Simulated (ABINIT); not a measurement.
# BAs (F-43m): a self-consistent loop beyond G0W0, cycle by cycle, part 3 of 3

How far does self-consistency move the gap of BAs (F-43m)?

ABINIT 10.8.3; LDA and many-body steps on it, plane waves. Known limits of the many-body steps: not at the basis limit; no spin-orbit coupling; coarse k mesh.

So far. Step 11 (QSGW, cycle 3): Against the cycle before, the gap moves by −0.012 eV.

### Step 14. QSGW, cycle 4

This step: QSGW on LDA, plane waves, norm-conserving pseudopotentials.

Input file run.abi:

```
acell 3*1.0 Angstrom
rprim 
  -0.000000000000 2.388500000000 2.388500000000
  2.388500000000 -0.000000000000 2.388500000000
  2.388500000000 2.388500000000 -0.000000000000
ntypat 2
znucl 5 33
natom 2
typat 1 2
xred 
  0.000000000000 0.000000000000 0.000000000000
  0.250000000000 0.250000000000 0.250000000000
pp_dirpath "pseudos"
pseudos "B.upf, As.upf"
ecut 44
ngkpt 4 4 4
nshiftk 1
shiftk 0 0 0
kptopt 1
chksymbreak 0
istwfk *1
occopt 1
irdwfk 1
optdriver 4
nband 64
gwcalctyp 28
ecutsigx 44
symsigma 0
nkptgw 8
kptgw 
  0.0000000000 0.0000000000 0.0000000000
  0.2500000000 0.0000000000 0.0000000000
  0.5000000000 0.0000000000 0.0000000000
  0.2500000000 0.2500000000 0.0000000000
  0.5000000000 0.2500000000 0.0000000000
  -0.2500000000 0.2500000000 0.0000000000
  0.5000000000 0.5000000000 0.0000000000
  -0.2500000000 0.5000000000 0.2500000000
bdgw 
  11 23
  11 23
  11 23
  11 23
  11 23
  11 23
  11 23
  11 23
ecuteps 6.1
irdscr 1
ppmodel 1
irdqps 1
rhoqpmix 0.3
indata_prefix "in"
outdata_prefix "out"
tmpdata_prefix "tmp"
```

Started as:

```console
$ OMP_NUM_THREADS=1 mpirun -n 4 abinit run.abi > log
```

Numbers of over 12 decimals in the logs are rounded to 6 here.

Log:

```text
.Version 10.8.3 of ABINIT. v10.8.2 released Aug 2026.

 Symmetries : space group F-4 3 m (#216); Bravais cF (face-center cubic)
[... echo of the input left out ...]
== DATASET  1 ==================================================================
-   mpi_nproc: 4, omp_nthreads: 1 (-1 if OMP is not activated)

--- !DatasetInfo
iteration_state: {dtset: 1, }
dimensions: {natom: 2, nkpt: 8, mband: 64, nsppol: 1, nspinor: 1, nspden: 1, mpw: 2637, }
cutoff_energies: {ecut:  44.0, pawecutdg:  -1.0, }
[...]
.  kptgw no:  6; Maximum DeltaE = (   0.004   0.040) for band index: 12
.  kptgw no:  7; Maximum DeltaE = (   0.002  -0.000) for band index: 13
.  kptgw no:  8; Maximum DeltaE = (   0.032   0.046) for band index: 13

== END DATASET(S) ==============================================================
================================================================================

 -outvars: echo values of variables after computation  --------
           etotal      0.0000000000E+00
            nband          64
             nkpt           8
          spgroup         216
 [... the other variables as echoed above ...]

 Calculation completed.
```

It took 70 s on 4 MPI ranks of Arm Neoverse V1, shared host; peak memory 0.96 GiB; 4.6 min of CPU time.

This step gave:

| Item | Value |
| --- | --- |
| quasiparticle gap on the mesh | 2.075 eV |
| gap of the density functional on the mesh | 1.346 eV |
| k of the valence top | 0, 0, 0 |
| k of the conduction bottom | 0.5, 0.5, 0 |
| least direct quasiparticle gap on the computed points | 4.362 eV |

Against the cycle before, the gap moves by −0.014 eV.

### Step 15. Screening, 4×4×4 mesh, 64 bands, screening to 166 eV

This step: RPA screening on LDA, plane waves, norm-conserving pseudopotentials.

Input file run.abi:

```
acell 3*1.0 Angstrom
rprim 
  -0.000000000000 2.388500000000 2.388500000000
  2.388500000000 -0.000000000000 2.388500000000
  2.388500000000 2.388500000000 -0.000000000000
ntypat 2
znucl 5 33
natom 2
typat 1 2
xred 
  0.000000000000 0.000000000000 0.000000000000
  0.250000000000 0.250000000000 0.250000000000
pp_dirpath "pseudos"
pseudos "B.upf, As.upf"
ecut 44
ngkpt 4 4 4
nshiftk 1
shiftk 0 0 0
kptopt 1
chksymbreak 0
istwfk *1
occopt 1
irdwfk 1
optdriver 3
nband 64
ecuteps 6.1
inclvkb 2
awtr 1
symchi 1
gwcalctyp 28
mbpt_sciss 1.093 eV
nqptdm 1
qptdm 
  0 0 0
indata_prefix "in"
outdata_prefix "out"
tmpdata_prefix "tmp"
```

Log:

```text
.Version 10.8.3 of ABINIT. v10.8.2 released Aug 2026.

 Symmetries : space group F-4 3 m (#216); Bravais cF (face-center cubic)
[... echo of the input left out ...]
== DATASET  1 ==================================================================
-   mpi_nproc: 4, omp_nthreads: 1 (-1 if OMP is not activated)

--- !DatasetInfo
iteration_state: {dtset: 1, }
dimensions: {natom: 2, nkpt: 8, mband: 64, nsppol: 1, nspinor: 1, nspden: 1, mpw: 2637, }
cutoff_energies: {ecut:  44.0, pawecutdg:  -1.0, }
[...]
[... chi0 elements left out ...]
 For q-point:  0.000010 0.000020 0.000030
  dielectric constant =  11.9213
  dielectric constant without local fields =  12.9100

  Average fulfillment of the sum rule on Im[epsilon] for q-point    1 :     37.96  [%]
[... wings left out ...]
== END DATASET(S) ==============================================================
================================================================================

 -outvars: echo values of variables after computation  --------
           etotal      0.0000000000E+00
            nband          64
             nkpt           8
          spgroup         216
 [... the other variables as echoed above ...]

 Calculation completed.
```

The job ended after 3.7 s (4 MPI ranks; peak memory 0.44 GiB).

This step gave:

```yaml
eps_infinity_with_local_fields_on_this_mesh_along_the_program_s_q_direction: 11.92
the_same_without_local_fields: 12.91
plasma_frequency: 36.27 eV
plane_waves_in_the_screening_matrix: 137
```

This screening uses the functional's bands under a rigid shift, the mean opening of the cycle before.

### Step 16. Screening, 4×4×4 mesh, 64 bands, screening to 166 eV

This step: RPA screening on LDA from quasiparticle energies and orbitals, plane waves, norm-conserving pseudopotentials.

Changes to run.abi since step 15:

```diff
@@ -29,7 +29,13 @@
 symchi 1
+irdqps 1
 gwcalctyp 28
-mbpt_sciss 1.093 eV
-nqptdm 1
+nqptdm 7
 qptdm 
-  0 0 0
+  0.2500000000 0.0000000000 0.0000000000
+  0.5000000000 0.0000000000 0.0000000000
+  0.2500000000 0.2500000000 0.0000000000
+  0.5000000000 0.2500000000 0.0000000000
+  -0.2500000000 0.2500000000 0.0000000000
+  0.5000000000 0.5000000000 0.0000000000
+  -0.2500000000 0.5000000000 0.2500000000
 indata_prefix "in"
```

Input file mrgscr.stdin:

```
2
merged
q0_SCR
out_SCR
1
```

Started as:

```console
$ OMP_NUM_THREADS=1 mpirun -n 4 abinit run.abi > log; mrgscr < mrgscr.stdin
```

Log:

```text
.Version 10.8.3 of ABINIT. v10.8.2 released Aug 2026.

 Symmetries : space group F-4 3 m (#216); Bravais cF (face-center cubic)
[... echo of the input left out ...]
== DATASET  1 ==================================================================
-   mpi_nproc: 4, omp_nthreads: 1 (-1 if OMP is not activated)

--- !DatasetInfo
iteration_state: {dtset: 1, }
dimensions: {natom: 2, nkpt: 8, mband: 64, nsppol: 1, nspinor: 1, nspden: 1, mpw: 2637, }
cutoff_energies: {ecut:  44.0, pawecutdg:  -1.0, }
[...]
q-point number  1        q = ( 0.250000, 0.000000, 0.000000) [r.l.u.]
--------------------------------------------------------------------------------
[... chi0 elements left out ...]
  Average fulfillment of the sum rule on Im[epsilon] for q-point    2 :     47.15  [%]

--------------------------------------------------------------------------------
  q-point number  2        q = ( 0.500000, 0.000000, 0.000000) [r.l.u.]
--------------------------------------------------------------------------------
[... chi0 elements left out ...]
  Average fulfillment of the sum rule on Im[epsilon] for q-point    3 :     43.02  [%]

 [... 5 further q-points ...]
```

Elapsed: 9.3 s, on 4 MPI ranks; peak memory 0.49 GiB.

Numbers from this step:

| Property | Result |
| --- | --- |
| plasma frequency | 36.27 eV |
| plane waves in the screening matrix | 137 |

This screening reads the quasiparticle levels of the cycle before.

### Step 17. QSGW, cycle 5

This step: QSGW on LDA, plane waves, norm-conserving pseudopotentials.

Changes to run.abi since step 16:

```diff
@@ -23,12 +23,10 @@
 irdwfk 1
-optdriver 3
+optdriver 4
 nband 64
-ecuteps 6.1
-inclvkb 2
-awtr 1
-symchi 1
-irdqps 1
 gwcalctyp 28
-nqptdm 7
-qptdm 
+ecutsigx 44
+symsigma 0
+nkptgw 8
+kptgw 
+  0.0000000000 0.0000000000 0.0000000000
   0.2500000000 0.0000000000 0.0000000000
@@ -40,2 +38,16 @@
   -0.2500000000 0.5000000000 0.2500000000
+bdgw 
+  11 23
+  11 23
+  11 23
+  11 23
+  11 23
+  11 23
+  11 23
+  11 23
+ecuteps 6.1
+irdscr 1
+ppmodel 1
+irdqps 1
+rhoqpmix 0.3
 indata_prefix "in"
```

Started as:

```console
$ OMP_NUM_THREADS=1 mpirun -n 4 abinit run.abi > log
```

Log:

```text
.Version 10.8.3 of ABINIT. v10.8.2 released Aug 2026.

 Symmetries : space group F-4 3 m (#216); Bravais cF (face-center cubic)
[... echo of the input left out ...]
== DATASET  1 ==================================================================
-   mpi_nproc: 4, omp_nthreads: 1 (-1 if OMP is not activated)

--- !DatasetInfo
iteration_state: {dtset: 1, }
dimensions: {natom: 2, nkpt: 8, mband: 64, nsppol: 1, nspinor: 1, nspden: 1, mpw: 2637, }
cutoff_energies: {ecut:  44.0, pawecutdg:  -1.0, }
[...]
.  kptgw no:  3; Maximum DeltaE = (  -0.005  -0.008) for band index:  8
[...]
.  kptgw no:  7; Maximum DeltaE = (  -0.001  -0.000) for band index: 13
.  kptgw no:  8; Maximum DeltaE = (   0.001   0.042) for band index: 13

== END DATASET(S) ==============================================================
================================================================================

 -outvars: echo values of variables after computation  --------
           etotal      0.0000000000E+00
            nband          64
             nkpt           8
          spgroup         216
 [... the other variables as echoed above ...]

 Calculation completed.
```

Run time: 69 s. Hardware: 4 MPI ranks; peak memory 0.96 GiB; 4.6 min of CPU time.

Numbers from this step:

```
quasiparticle gap on the mesh                         : 2.070 eV
gap of the density functional on the mesh             : 1.346 eV
k of the valence top                                  : 0, 0, 0
k of the conduction bottom                            : 0.5, 0.5, 0
least direct quasiparticle gap on the computed points : 4.355 eV
```

Against the cycle before, the gap moves by −0.005 eV.

### Step 18. The runs together

Times are wall times on 4 MPI ranks of Arm Neoverse V1, shared host, good to a factor of about two. A run's time includes the screening step that it read.

| run | mesh | bands | screening cutoff (eV) | DFT gap (eV) | gap on the mesh (eV) | direct (eV) | ε∞ used | time |
| --- | --- | --- | --- | --- | --- | --- | --- | --- |
| G0W0 | 4×4×4 | 64 | 166 | 1.346 | 1.946 | 4.144 | 14.20 | 16 s |
| QSGW, cycle 1 | 4×4×4 | 64 | 166 | 1.346 | 2.070 | 4.360 | 14.20 | 79 s |
| QSGW, cycle 2 | 4×4×4 | 64 | 166 | 1.346 | 2.101 | 4.404 | 12.00 | 81 s |
| QSGW, cycle 3 | 4×4×4 | 64 | 166 | 1.346 | 2.089 | 4.385 | 11.93 | 83 s |
| QSGW, cycle 4 | 4×4×4 | 64 | 166 | 1.346 | 2.075 | 4.362 | 11.92 | 83 s |
| QSGW, cycle 5 | 4×4×4 | 64 | 166 | 1.346 | 2.070 | 4.355 | 11.92 | 82 s |

### Step 19. Summary of results

```
G0W0          : 1.946 eV
QSGW, cycle 1 : 2.070 eV
QSGW, cycle 2 : 2.101 eV
QSGW, cycle 3 : 2.089 eV
QSGW, cycle 4 : 2.075 eV
QSGW, cycle 5 : 2.070 eV
known limits  : not at the basis limit; no spin-orbit coupling; coarse k mesh
```

In words: Only the bands that the input lists are updated; the others, empty or deep, keep the functional's energies or take a rigid shift. QSGW ends at 2.07 eV, +0.12 eV from G0W0, after 5 cycles that took 6.6 min beside the first screening; the last moved the gap by 0.005 eV. Against experiment, by QSGW, cycle 5: the direct gap of 4.35 eV lies +0.23 eV from the measured 4.12 eV (direct, 300 K, 2019); the gap of 2.07 eV lies +0.05 eV from the measured 2.02 eV (indirect, 300 K, 2019); the gap of 2.07 eV lies +0.25 eV from the measured 1.82 eV (indirect, 300 K, 2019). An exciton line or allowed optical edge lies below the quasiparticle gap by the binding energy; a forbidden edge can push the onset above it. These are gaps on the mesh, at modest bands and cutoff. The calculation has static nuclei and no excitons; a measured gap holds zero-point and thermal motion, which mostly lowers it. Bands and cutoff are finite, so the gap is not at the basis limit. The miss can reach some tenths of an eV and take either sign; the mesh is an error of its own. A denser mesh or path gives a starting gap of 1.15 eV: the GW mesh misses a band edge, so its gaps are not the fundamental one. The 4×4×4 mesh is coarse for this cell, which bears on the long-range parts of exchange and screening. In the updated screening the q = 0 part is built from Kohn-Sham bands under a rigid shift, the other q from the quasiparticle levels. The many-body steps are scalar-relativistic: spin-orbit coupling is not in them.

[Paths, hosts, dates, memory and timing lines, banners, echoed tables and standing remarks are left out of the program output.]

[Logs are printed without paths, hosts, clocks, repeated set-up lines and the standing remarks that a program may print on its own settings, such as how far it seeks lower states.]

[Runs of the session that timed out or met a known fault of the program may be left out.]

[Hosts, paths, dates, database ids (printed as entryN), source tags and the programs' standing remarks are cut or masked in the printed files.]

[G0W0 gaps are taken among the corrected bands and points alone; a level outside them can change the order at an edge.]

[Where the unnamed code stands beside ABINIT at settings called matched, ABINIT's density can come from a denser mesh and the files from another edition; pairs whose starting gaps differed by over 0.03 eV were left out, so agreement reads better than it is.]
